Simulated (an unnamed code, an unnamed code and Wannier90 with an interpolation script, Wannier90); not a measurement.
# From a coarse GW mesh to bands everywhere: Sb (buckled honeycomb monolayer)

Wanted: quasiparticle gap and band widths of Sb (buckled honeycomb monolayer) over the whole zone.

Main program and level: unnamed code; LDA, Wannier functions and G0W0, plane waves, PAW.

**The experiments to reproduce.**

- Gap 2.21 eV: optical gap from PL emission peak; photoluminescence, 355 nm excitation; monolayer (antimonene on antimony oxide after hydrogen reduction) (“Ultrathin high-κ antimony oxide single crystals”, 2020, pmc:7237679).

## Step 1: The structure

The cell holds 2 atoms: 2 Sb. Its edges and angles: a = 4.019 Å, b = 4.019 Å, c = 26.400 Å, α = 90.0°, β = 90.0°, γ = 120.0°. Vacuum lies along c.

The structure was relaxed with LDA. The structure was generated from a model, not taken from a measurement. The runs that relaxed it are not among those shown. Spin-orbit coupling is left out unless a step names it. The default PAW set here is soft_2. Its files were made with PBE. The Coulomb interaction is cut off across the vacuum.

## Step 2: LDA bands

The cheap functional maps the bands first; the places of the edges decide which points the dearer methods must see.

This step: DFT, LDA, plane waves, PAW.

Input file input.yaml:

```yaml
crystal:
  lattice:
    - [4.0191575141, 0.0, 0.0]
    - [-2.0095787571, 3.480692509, 0.0]
    - [0.0, 0.0, 26.4]
  atoms:
    - { symbol: Sb, position: [0.3333333333, 0.6666666667, 0.4693529811] }
    - { symbol: Sb, position: [0.6666666667, 0.3333333333, 0.5306470189] }
  periodic: [true, true, false]
kpoints:
  mp_grid: { grid: [6, 6, 1] }
  band_path:
    path:
      - [0, 0, 0]
      - [0.5, 0, 0]
      - [0.3333333333333, 0.3333333333333, 0]
      - [0, 0, 0]
    npoints: 10
hamiltonian:
  xc: lda
scf:
  occupations: { method: fermi_dirac, width: 0.02 }
  n_extra_bands: 181
output:
  eigenvalues: true
  forces: true
  stress: true
  fatbands: true
  write_density: true
  write_potential: true
  elf: true
  volumetric_format: npy
```

The run is started by

```bash
> dft run input.yaml --threads 12 --pin off --max-ram 22118MiB --backend cpu --events-out ev --progress --plain --runs-dir out
```

Numbers of over 12 decimals in the logs are rounded to 6 here.

What it wrote:

```text
scf.n_extra_bands = 181 over 15 filled bands (N_el = 30.0): the run solves 196 bands
Engine: dft, aarch64-unknown-linux-gnu
Pseudopotentials: kind: paw
Pseudopotential: Sb, paw, valence charge 15, recommended cutoff 420 eV (normal), Sb.paw
Functional definition: SPW92
  exchange = slater_x
  correlation = pw_c
Crystal: 2 atoms, lattice volume = 369.322 Å³
Basis set: ecut = 420 eV, 7277 PW (Γ)
Bands: 196, of which v1, the nominal top of the filled ones, is band 15 counted from 1 (14 counted from 0)
Symmetry: 12 space group operations
Space group: P-3m1 (ITA 164), of the structure as read, at distance tolerance 7.2e-5 Å
k-points: 7 of 36
Non-local potential: Sb, projectors of the file, l = 0: 2, l = 1: 2, l = 2: 2, l = 3: 2
PAW form: soft (Blöchl's): semilocal exchange-correlation on the pseudo side does not see the compensation charge
PAW frozen core: Sb, regenerated for the run's functional, and the local potential with it (the file was generated under x = pbe(κ = 0.804, μ = 0.219515), c = pbe(β = 0.066725))
PAW one-centre angular grid: Sb, 590 points (default); XC on 64 Gauss nodes
Initial density: superposition of atomic densities (neutral atoms: chi_scale 0, normalization atom), corrected by the library's trained network
Initial wavefunctions: pseudopotential atomic-orbital guess
Functional: x = slater, c = lda
SCF iter   1: F=—  HF=-12671.146708 eV  |F-HF|=—  |Δ(HF+E_count)|=         —  Δρ=2.60e-3  dr2=1.63e-2  ethr=1.77e-3  ⟨swp⟩=5.9  Hψ=7353  notcnv=0  defer=803
preconditioner: auto → none  [insulator: Δε(μ)=1.178 eV  Ē_g=29.977 eV  σ=0.020 eV  W_gap=1.00  n_scr=14 (ndim 8)  ℏωp=6.1 eV  f_vac=0.773  D(μ)=0.00/eV (n_scr^D=0)  ε∞_Penn≈1.0]
SCF iter   2: F=—  HF=-12671.140497 eV  |F-HF|=—  |Δ(HF+E_count)|=   6.21e-3  Δρ=1.10e-3  dr2=1.83e-3  ethr=5.43e-5  ⟨swp⟩=2.6  Hψ=1645  notcnv=0  defer=1230
SCF iter   3: F=—  HF=-12671.140853 eV  |F-HF|=—  |Δ(HF+E_count)|=   3.56e-4  Δρ=2.40e-4  dr2=2.12e-4  ethr=6.08e-6  ⟨swp⟩=2.0  Hψ=278  notcnv=0  defer=1232
SCF iter   4: F=—  HF=-12671.140892 eV  |F-HF|=—  |Δ(HF+E_count)|=   3.98e-5  Δρ=6.20e-5  dr2=1.81e-5  ethr=7.07e-7  ⟨swp⟩=3.6  Hψ=302  notcnv=0  defer=1232
SCF iter   5: F=—  HF=-12671.140910 eV  |F-HF|=—  |Δ(HF+E_count)|=   1.80e-5  Δρ=1.26e-5  dr2=5.74e-7  ethr=6.04e-8  ⟨swp⟩=2.4  Hψ=915  notcnv=0  defer=1233
SCF iter   6: F=-12671.140911 eV  HF=-12671.140911 eV  |F-HF|=2.35e-9  |Δ(HF+E_count)|=   3.61e-7  Δρ=2.17e-6  dr2=1.51e-8  ethr=3.33e-10  ⟨swp⟩=34.0  Hψ=18293  notcnv=0
SCF 1 converged in 6 iterations: F = -12671.140911 eV  dr2 = 1.51e-8
[...]
NSCF: frozen V_eff on 31 k-points
WARN: The output density's exchange-correlation potential varies sharply where the density is thin. Do not read a vacuum level from v_tot or v_xc, or from such a field of the output density. On a cell that repeats whose density bears no net charge and no dipole along the vacuum's axis use v_es (v_loc + v_h of the components); under efield.dipole_correction with no amplitude use v_es + v_field, which holds any externa [...]
SCF converged after 6 iterations
Free energy (F): -12671.140911 eV
Harris-Foulkes:  -12671.140911 eV  (|F-HF|=2.35e-9)
Internal energy: -12671.140911 eV  (E = F + TS)
E sigma→0 (E₀):  -12671.140911 eV
Fermi energy:    -4.395298 eV
--- Per-component energies (eV) ---
  E_band       = -764.322031
  E_kinetic    = 416.723886
  E_local      = -35338.415452  (includes V_loc(G=0)·N_el)
  E_nonlocal   = 732.888309
  E_hartree    = 17304.430838
  E_xc         = -275.031024
  E_vxc        = -193.717050  (∫ρ·V_xc dr)
  E_paw        = -8853.254456  (= ΣΔE_a)
  E_vpaw       = -990.663210  (= ΣTr[D̂ρ^β])
  E_aug_tail   = -0.000004  (compensation charges beyond the density's cutoff)
  E_ewald      = 13340.399345
  E_core_change = 1.117647  (= ΣΔE_core)
  E_smearing   = -0.000000  (= −TS)
  E_closure    = -0.000000  (closes the sum)
  Σ components = -12671.140911   (vs F -12671.140911, Δ=0.00e0)
--- Forces (eV/Å), atoms counted from 1 ---
  atom   1  Sb     0.00000000     0.00000000     0.00550515
  atom   2  Sb    -0.00000000    -0.00000000    -0.00550515
  max |Σ_I F_I| component: 9.25e-18 eV/Å
--- 2D stress c σ (N/m, compression-positive) ---
       -0.037936      -0.000000      -0.000000
       -0.000000      -0.037936       0.000000
        0.000000       0.000000       0.000000
  P = ½ c Tr σ = -0.0379 N/m
--- Band table (eV; the first three rows and the last of 7) ---
  k-point 0: bands = [... 11 lower, -11.4940, -5.7760, -4.9531, -4.9531, -3.2903, -2.0951, -2.0951, -0.6197, ... 177 higher]
  k-point 1: bands = [... 11 lower, -11.4771, -6.9191, -5.6414, -5.5548, -3.2069, -1.5751, -1.5442, -0.2587, ... 177 higher]
  k-point 2: bands = [... 11 lower, -12.0179, -8.2707, -6.3425, -5.9122, -3.8155, -1.9393, -1.2950, 0.4713, ... 177 higher]
  k-point 6: bands = [... 11 lower, -13.7069, -8.8132, -6.9317, -6.9317, -3.6632, -1.3688, -1.3688, 1.6007, ... 177 higher]
  ° read free of the cell's end (the report's vacuum.weakly_bound_levels)
```

Elapsed: 20 s, on 12 threads of Arm Neoverse V2, shared host; peak memory 3.3 GiB; 3.7 min of CPU time.

Numbers from this step:

* filled bands: 15
* gap: 1.125 eV
* valence top at: Γ
* conduction bottom at: k = (0.300, 0.000, 0.000)
* least direct gap: 1.663 eV

The gap is indirect, with the least direct gap 0.54 eV higher.

Electrostatic potential energy in the ca plane at fractional y = 0.333, with atoms of Sb within 0.2 Å of it. With pseudopotentials it is smooth inside the atoms' cores, unlike the true potential.

Ten even steps from '0' (-30 eV) to '9' (0 eV), each cell a mean:
```
99999999999999999999999998887545789999999999
99999999999999999999999999873000379999999999
99999999999999999999999999850000058999999999
99999999999999999999999999850000058999999999
99999999999999999999999999861000168999999999
99999999999999999999999999874101479999999999
99999999999999999999999988887656799999999999
99999999999999999999999987778888999999999999
99999999999999999999999876678999999999999999
99999999999999999999999876678899999999999999
99999999999999999999999987788888999999999999
```
Columns run along c (16.0 Å, from fractional 0.11 to 0.72 of the cell; values clipped at the 3rd and 97th percentile), rows up along a (4.0 Å). Atoms in or near the plane, at fractional coordinates: Sb at (0.53, 0.67).

Valence density in the ca plane at fractional y = 0.333, with atoms of Sb within 0.2 Å of it. It is the smooth field of the valence electrons, not physical close to the nuclei.

Ten steps, logarithmic in the rise over the least value, from '0' (0 e/Å³) to '9' (19 e/Å³), each cell a mean:
```
00000000000000000000000001112222110000000000
00000000000000000000000000113454310000000000
00000000000000000000000000124787421000000000
00000000000000000000000000124898521000000000
00000000000000000000000000124787421000000000
00000000000000000000000000112444210000000000
00000000000000000000000001112222100000000000
00000000000000000000000011111111000000000000
00000000000000000000000111111100000000000000
00000000000000000000000111111100000000000000
00000000000000000000000011111111000000000000
```
Columns run along c (16.0 Å, from fractional 0.11 to 0.72 of the cell), rows up along a (4.0 Å). Atoms in or near the plane, at fractional coordinates: Sb at (0.53, 0.67).

## Step 3: Overlaps and projections on 12×12×1

This step: overlaps and projections of LDA states for Wannier90, plane waves, PAW.

input.yaml, the sections that differ from step 2:

```yaml
kpoints:
  mp_grid: { grid: [6, 6, 1] }
scf:
  occupations: { method: fixed }
  n_extra_bands: 181
output:
  wannier:
    kmesh: [12, 12, 1]
    projections: [{ species: Sb, l: p, shell: 5 }]
    minimise: false
    seedname: w
    disentanglement: { window: [-8.96, 0.87], frozen_window: [-8.96, -2.13] }
# crystal, hamiltonian: as in step 2
```

What it wrote:

```text
[...]
Crystal: 2 atoms, lattice volume = 369.322 Å³
Basis set: ecut = 420 eV, 7277 PW (Γ)
Bands: 196, of which v1, the nominal top of the filled ones, is band 15 counted from 1 (14 counted from 0)
Symmetry: 12 space group operations
[...]
k-points: 7 of 36
[...]
k-point 1: bands = [... 11 lower, -11.4771, -6.9191, -5.6414, -5.5549, -3.2069, -1.5751, -1.5442, -0.2586, ... 177 higher]
  k-point 2: bands = [... 11 lower, -12.0179, -8.2707, -6.3425, -5.9122, -3.8155, -1.9393, -1.2950, 0.4713, ... 177 higher]
  k-point 6: bands = [... 11 lower, -13.7069, -8.8132, -6.9317, -6.9317, -3.6632, -1.3688, -1.3688, 1.6007, ... 177 higher]
  ° read free of the cell's end (the report's vacuum.weakly_bound_levels)
[key lines of the parts left out:]
SCF converged after 6 iterations
Free energy (F): -12671.140911 eV
Fermi energy:    -4.953094 eV
```

Run time: 39 s. Hardware: 12 threads; peak memory 4.1 GiB.

(Continued in part 2 of 3.)

[Paths, hosts, dates, memory and timing lines, banners, echoed tables and standing remarks are left out of the program output.]

[Logs are printed without paths, hosts, clocks, repeated set-up lines and the standing remarks that a program may print on its own settings, such as how far it seeks lower states.]

[Runs of the session that timed out or met a known fault of the program may be left out.]

[Hosts, paths, dates, database ids (printed as entryN), source tags and the programs' standing remarks are cut or masked in the printed files.]
